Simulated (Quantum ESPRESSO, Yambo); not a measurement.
# Quasiparticle gap of AgBr (Fm-3m) in Yambo, part 3 of 3

How does a plane-wave GW calculation on AgBr (Fm-3m) run from the first input to the gap?

Quantum ESPRESSO 7.5 and Yambo 5.3.0; PBE and many-body steps on it, plane waves. Known limits of the many-body steps: not at the basis limit; d shell near the gap, gap tends to lie low; coarse k mesh.

So far. Step 3 (Bands along the symmetry lines): The gap is 0.588 eV, as in the run before at this level. Step 4 (Empty states on the mesh, 4×4×4 mesh, 272 bands): On this mesh the gap is 0.588 eV.

The database entry behind the starting cell differs from later determinations by our own check (about 0.6 % short of the room-temperature cell), so it need not match the best structure at ambient conditions.

### 6. Screening and self-energy, 4×4×4 mesh, 272 bands, screening to 142.9 eV

G0W0 replaces the xc potential by the self-energy, built once from these orbitals. Only a window of levels is corrected, while the sums run over the empty bands that the input names.

This step: G0W0 on PBE with spin-orbit coupling, plane waves, norm-conserving pseudopotentials.

File gw4.in:

```
HF_and_locXC
gw0
dyson
ppa
em1d
rim_cut
RandQpts= 1000000
RandGvec= 1 RL
EXXRLvcs= 74 Ry
VXCRLvcs= 296 Ry
Chimod= "HARTREE"
% BndsRnXp
 1 | 272 |
%
NGsBlkXp= 10.5 Ry
% LongDrXp
 1 | 1 | 1 |
%
% GbndRnge
 1 | 272 |
%
DysSolver= "n"
ExtendOut
PPAPntXp= 27.21138 eV
% QPkrange
 3 | 3 | 23 | 30 |
 1 | 1 | 23 | 30 |
%
```

Started as:

```sh
$ OMP_NUM_THREADS=1 mpirun -n 4 yambo -F gw4.in -J gw4 -C gw4 > gw4.log
```

Output:

```text
 Yambo, version 5.3.0

 [02] CORE Variables Setup
 =========================

  [... cell, symmetries and grids as in the set-up ...]

  [02.05] Energies & Occupations
  ==============================

  [X] === General ===
  [X] Electronic Temperature                        :  0.000000  0.000000 [eV K]
  [X] Bosonic    Temperature                        :  0.000000  0.000000 [eV K]
  [X] Finite Temperature mode                       : no
  [X] El. density                                   :  0.54983E+24 [cm-3]
  [X] Fermi Level                                   :  8.337097 [eV]

  [X] === Gaps and Widths ===
  [X] Conduction Band Min                           :  0.587549 [eV]
  [X] Valence Band Max                              :  0.000000 [eV]
  [X] Filled Bands                                  :  26
  [X] Empty Bands                                   :   27  272
  [X] Direct Gap                                    :  2.425749 [eV]
  [X] Direct Gap localized at k                     :  1
  [X] Indirect Gap                                  :  0.587549 [eV]
  [X] Indirect Gap between kpts                     :  3  1
  [X] Last valence band width                       :  2.180754 [eV]
  [X] 1st conduction band width                     :  4.307942 [eV]

 [03] Transferred momenta grid and indexing
 ==========================================

 IBZ Q-points                                      :   8
 BZ  Q-points                                      :   64

 K/Q-points units:
 rlu = crystal or reduced units; cc = cartesian coordinates; iku = interal k-units

 Q [1]          [rlu]:  0.000000  0.000000  0.000000
 Q [2]          [rlu]:  0.11377E-17  0.11377E-17  0.25000
 Q [3]          [rlu]: -0.22755E-17 -0.22755E-17 -0.50000
 Q [4]          [rlu]: -0.11010E-17  0.25000      0.25000
 Q [5]          [rlu]:  0.15016E-16  0.25000      0.50000
 Q [6]          [rlu]: -0.22755E-17  0.25000     -0.25000
 Q [7]          [rlu]:  0.22019E-17 -0.50000     -0.50000
 Q [8]          [rlu]:  0.250000 -0.500000 -0.250000

 [04] Coloumb potential Random Integration (RIM)
 ===============================================

  [04.01] RIM initialization
  ==========================

  * Diagonal components only detected *

  8 x (sBL volume)        :  0.097165 [a.u.]
  sBZ random points       :  1000000
  Points outside the sBZ  :   7968281
  RL volume               :  0.777319 [a.u.]
  Integrated volume       :  0.780413 [a.u.]

  [04.02] RIM integrals
  =====================

  Gamma point sphere radius             :  0.083391 [a.u.]
  Points outside the sphere             :   800476
  [Int_sBZ(q=0) 1/q^2]*(Vol_sBZ)^(-1/3) =:  7.776341
                                 should be <:  7.795600

  Summary of Coulomb integrals for non-metallic bands |Q|[au] RIM/Bare

  Q [1] 0.100000E-4 0.997530 * Q [2] 0.250811 1.068455
  Q [4] 0.289612 1.066792 * Q [6] 0.409573 1.029758
  Q [5] 0.480267 1.022667 * Q [3] 0.501623 1.020719
  Q [7] 0.579224 1.017590 * Q [8] 0.647592 1.014588

 [05] Dipoles
 ============

  [05.01] Setup: observables and procedures
  =========================================

  [WARNING] [x,Vnl] slows the Dipoles computation. To neglect it rename the ns.kb_pp file

 [06] Dynamic Dielectric Matrix (PPA)
 ====================================

 [WR./gw4//ndb.pp]---------------------------------------------------------------
  Brillouin Zone Q/K grids (IBZ/BZ)                :    8   64    8   64
  RL vectors                                       :   4279 [WF]
  Coulomb cutoff potential                         : none
  Electronic Temperature                           :  0.000000 [K]
  Bosonic    Temperature                           :  0.000000 [K]
  PPA    diel. fun.  energies                      : Perdew, Burke & Ernzerhof(X)+Perdew, Burke & Ernzerhof(C)
  wavefunctions                                    : Perdew, Burke & Ernzerhof(X)+Perdew, Burke & Ernzerhof(C)
  Global Gauge                                     : length
  X matrix size                                    :  181
  X band range                                     :    1  272
  X e/h energy range                               : -1.000000 -1.000000 [eV]
  X Time ordering                                  : R
  X Hxc Kernel                                     : HARTREE
  X Drude frequency                                :  0.000000  0.000000
  X poles                                          :  100.0000 [o/o]
  RL vectors in the sum                            :   4279
  [r,Vnl] included                                 : yes
  Field direction                                  :  0.577350E-5  0.577350E-5  0.577350E-5
  BZ energy Double Grid                            : no
  BZ energy DbGd points                            : 0
  BZ Q point size factor                           : -1.000000
  X Optical Averaged directions                    : none

 [07] Local Exchange-Correlation + Non-Local Fock
 ================================================

 [VXC] Plane waves :  27317
 [EXS] Plane waves :   3527

 QP @ state[ 1 ] K range:  1  1
 QP @ state[ 1 ] b range:  23  30
 QP @ state[ 2 ] K range:  3  3
 QP @ state[ 2 ] b range:  23  30

 [xc] Functional : Perdew, Burke & Ernzerhof(X)+Perdew, Burke & Ernzerhof(C)
 [xc] LIBXC used to calculate xc functional
  PP Number of Atomic Species                      :  2
  NLCC RL compoments                               :  27317
  PP Number of Atomic Species                      :  2
  NLCC RL compoments                               :  27317

 [xc] E_xc :  -16.63511 [Ha]
      E_xc :  -33.27021 [Ry]

  Local XC kind (lXC) : Perdew, Burke & Ernzerhof(X)+Perdew, Burke & Ernzerhof(C)
  Non-Local XC kind (nlXC) : Hartree-Fock

  Corrections @ K [1] :  [eV]
 <23|nlXC|23> = -16.52041 -0.11742E-16 <23|lXC|23> = -13.18535 -0.107977E-8
 <24|nlXC|24> = -16.52025 -0.31798E-17 <24|lXC|24> = -13.18535 -0.48968E-09
 <25|nlXC|25> = -16.52028 -0.18593E-16 <25|lXC|25> = -13.18535  0.25284E-09
 <26|nlXC|26> = -16.52043  0.41217E-17 <26|lXC|26> = -13.18535 -0.18439E-09
 <27|nlXC|27> = -6.582160 -0.12816E-18 <27|lXC|27> = -10.60825 -0.60733E-09
 <28|nlXC|28> = -6.582160  0.23160E-17 <28|lXC|28> = -10.60825 -0.188076E-8
 <29|nlXC|29> = -6.540874 -0.38769E-18 <29|lXC|29> = -11.39519 -0.27999E-09
 <30|nlXC|30> = -6.540975 -0.76214E-18 <30|lXC|30> = -11.39519  0.75782E-09

  Corrections @ K [3] :  [eV]
 <23|nlXC|23> = -24.50602  0.20007E-17 <23|lXC|23> = -20.17370  0.841446E-8
 <24|nlXC|24> = -24.50602 -0.52594E-17 <24|lXC|24> = -20.17370 -0.638300E-8
 <25|nlXC|25> = -23.61546 -0.15668E-16 <25|lXC|25> = -19.54136 -0.723507E-8
 <26|nlXC|26> = -23.61546 -0.19590E-16 <26|lXC|26> = -19.54136  0.905745E-8
 <27|nlXC|27> = -4.824212  0.55889E-19 <27|lXC|27> = -8.818167 -0.190180E-8
 <28|nlXC|28> = -4.824213 -0.15094E-17 <28|lXC|28> = -8.818167 -0.88204E-09
 <29|nlXC|29> = -7.308436  0.99761E-19 <29|lXC|29> = -13.32996 -0.61853E-09
 <30|nlXC|30> = -7.308436 -0.12365E-18 <30|lXC|30> = -13.32996 -0.23505E-09

 [08] Dyson equation: Newton solver
 ==================================

  [08.01] G0W0 (W PPA)
  ====================

  [  GW  ] Bands range     :    1  272
  [GW/PPA] G damping       :  0.100000 [eV]

  QP @ state[ 1 ] K range:  1  1
  QP @ state[ 1 ] b range:  23  30
  QP @ state[ 2 ] K range:  3  3
  QP @ state[ 2 ] b range:  23  30

   Sc/G bands                                       :    1  272
   Sc/G damping                                     :  0.100000 ev
   Sc bands terminator                              : no
   Sx RL components                                 :   3527

   QP @ state[ 1 ] K range                          :  1  1
   QP @ state[ 1 ] b range                          :  23  30
   QP @ state[ 2 ] K range                          :  3  3
   QP @ state[ 2 ] b range                          :  23  30
   GF energies kind                                 : Perdew, Burke & Ernzerhof(X)+Perdew, Burke & Ernzerhof(C)
   GF WF`s kind                                     : Perdew, Burke & Ernzerhof(X)+Perdew, Burke & Ernzerhof(C)
   Xs energies kind                                 : Perdew, Burke & Ernzerhof(X)+Perdew, Burke & Ernzerhof(C)
   Xs WF`s kind                                     : Perdew, Burke & Ernzerhof(X)+Perdew, Burke & Ernzerhof(C)

 [11] Game Over & Game summary
```

This step gave:

```yaml
g0w0_gap_on_the_points_computed: 1.534 eV
starting_gap_on_the_mesh: 0.5875 eV
k_of_the_valence_top: 0, 0, -0.5
k_of_the_conduction_bottom: 0, 0, 0
least_direct_g0w0_gap_on_the_computed_points: 3.565 eV
z_at_the_valence_top: 0.8008
z_at_the_conduction_bottom: 0.8270
```

The gap on the mesh goes from 0.59 eV to 1.53 eV, a correction of +0.95 eV.

Limits: finite bands, cutoff and mesh; d shell near the gap, gap tends to lie low; coarse k mesh. v1 is the top filled band, c1 the lowest empty one. The levels before and after the correction (eV, zero at the valence-band top of each column):

```tsv
	conduction bottom	valence top
Kohn-Sham	0.59	0.00
G0W0	1.53	0.00
```

```tsv
	level	energy (eV)
Kohn-Sham	Γ v3-v1	-1.838
Kohn-Sham	Γ c1-c2	0.588
Kohn-Sham	Γ c3	9.812
Kohn-Sham	(0 0 -0.5) v3	-0.145
Kohn-Sham	(0 0 -0.5) v2-v1	0.000
Kohn-Sham	(0 0 -0.5) c1-c2	3.643
Kohn-Sham	(0 0 -0.5) c3	6.513
G0W0	Γ v3-v1	-2.032
G0W0	Γ c1-c2	1.534
G0W0	Γ c3	10.924
G0W0	(0 0 -0.5) v3	-0.149
G0W0	(0 0 -0.5) v2-v1	0.000
G0W0	(0 0 -0.5) c1-c2	4.430
G0W0	(0 0 -0.5) c3	7.960
```

### 7. Where the time went

Times are wall times on the hardware named with each run, good to a factor of about two.

```tsv
step	time	memory (GiB)
ground state	20 s	0.46
bands along the symmetry lines	22 s	0.33
empty states on the mesh	53 s	0.86
```

### 8. What came out

| Property | Result |
| --- | --- |
| PBE gap | 0.59 eV, indirect |
| G0W0 gap on the mesh | 1.53 eV |
| GW settings | 4×4×4 mesh, 272 bands, screening to 142.9 eV, Godby-Needs plasmon pole |
| known limits | not at the basis limit; d shell near the gap, gap tends to lie low; coarse k mesh |

In words: G0W0 moves the gap on the mesh from 0.59 eV to 1.53 eV (+0.95 eV), with Z of 0.80 and 0.83 at the edges. Only 2 of the mesh's irreducible points were corrected, so a valley elsewhere could overtake. The dearest step here is «screening and self-energy». Bands and cutoff are finite, so the gap is not at the basis limit. The miss can reach some tenths of an eV and take either sign; the mesh is an error of its own. In the G0W0 run levels were corrected at 2 k points alone, so a gap called «on the mesh» is the least over those, and an edge elsewhere would be missed. The 4×4×4 mesh is coarse for this cell, which bears on the long-range parts of exchange and screening. A d shell, filled or nearly so, lies near the gap. One-shot GW converges very slowly in bands there, not always from below, and on a semilocal start the gap tends to come out low; starts rich in exact exchange can overshoot instead.

[Paths, hosts, dates, memory and timing lines, banners, echoed tables and standing remarks are left out of the program output.]

[Logs are printed without paths, hosts, clocks, repeated set-up lines and the standing remarks that a program may print on its own settings, such as how far it seeks lower states.]

[Runs of the session that timed out or met a known fault of the program may be left out.]

[Hosts, paths, dates, database ids (printed as entryN), source tags and the programs' standing remarks are cut or masked in the printed files.]
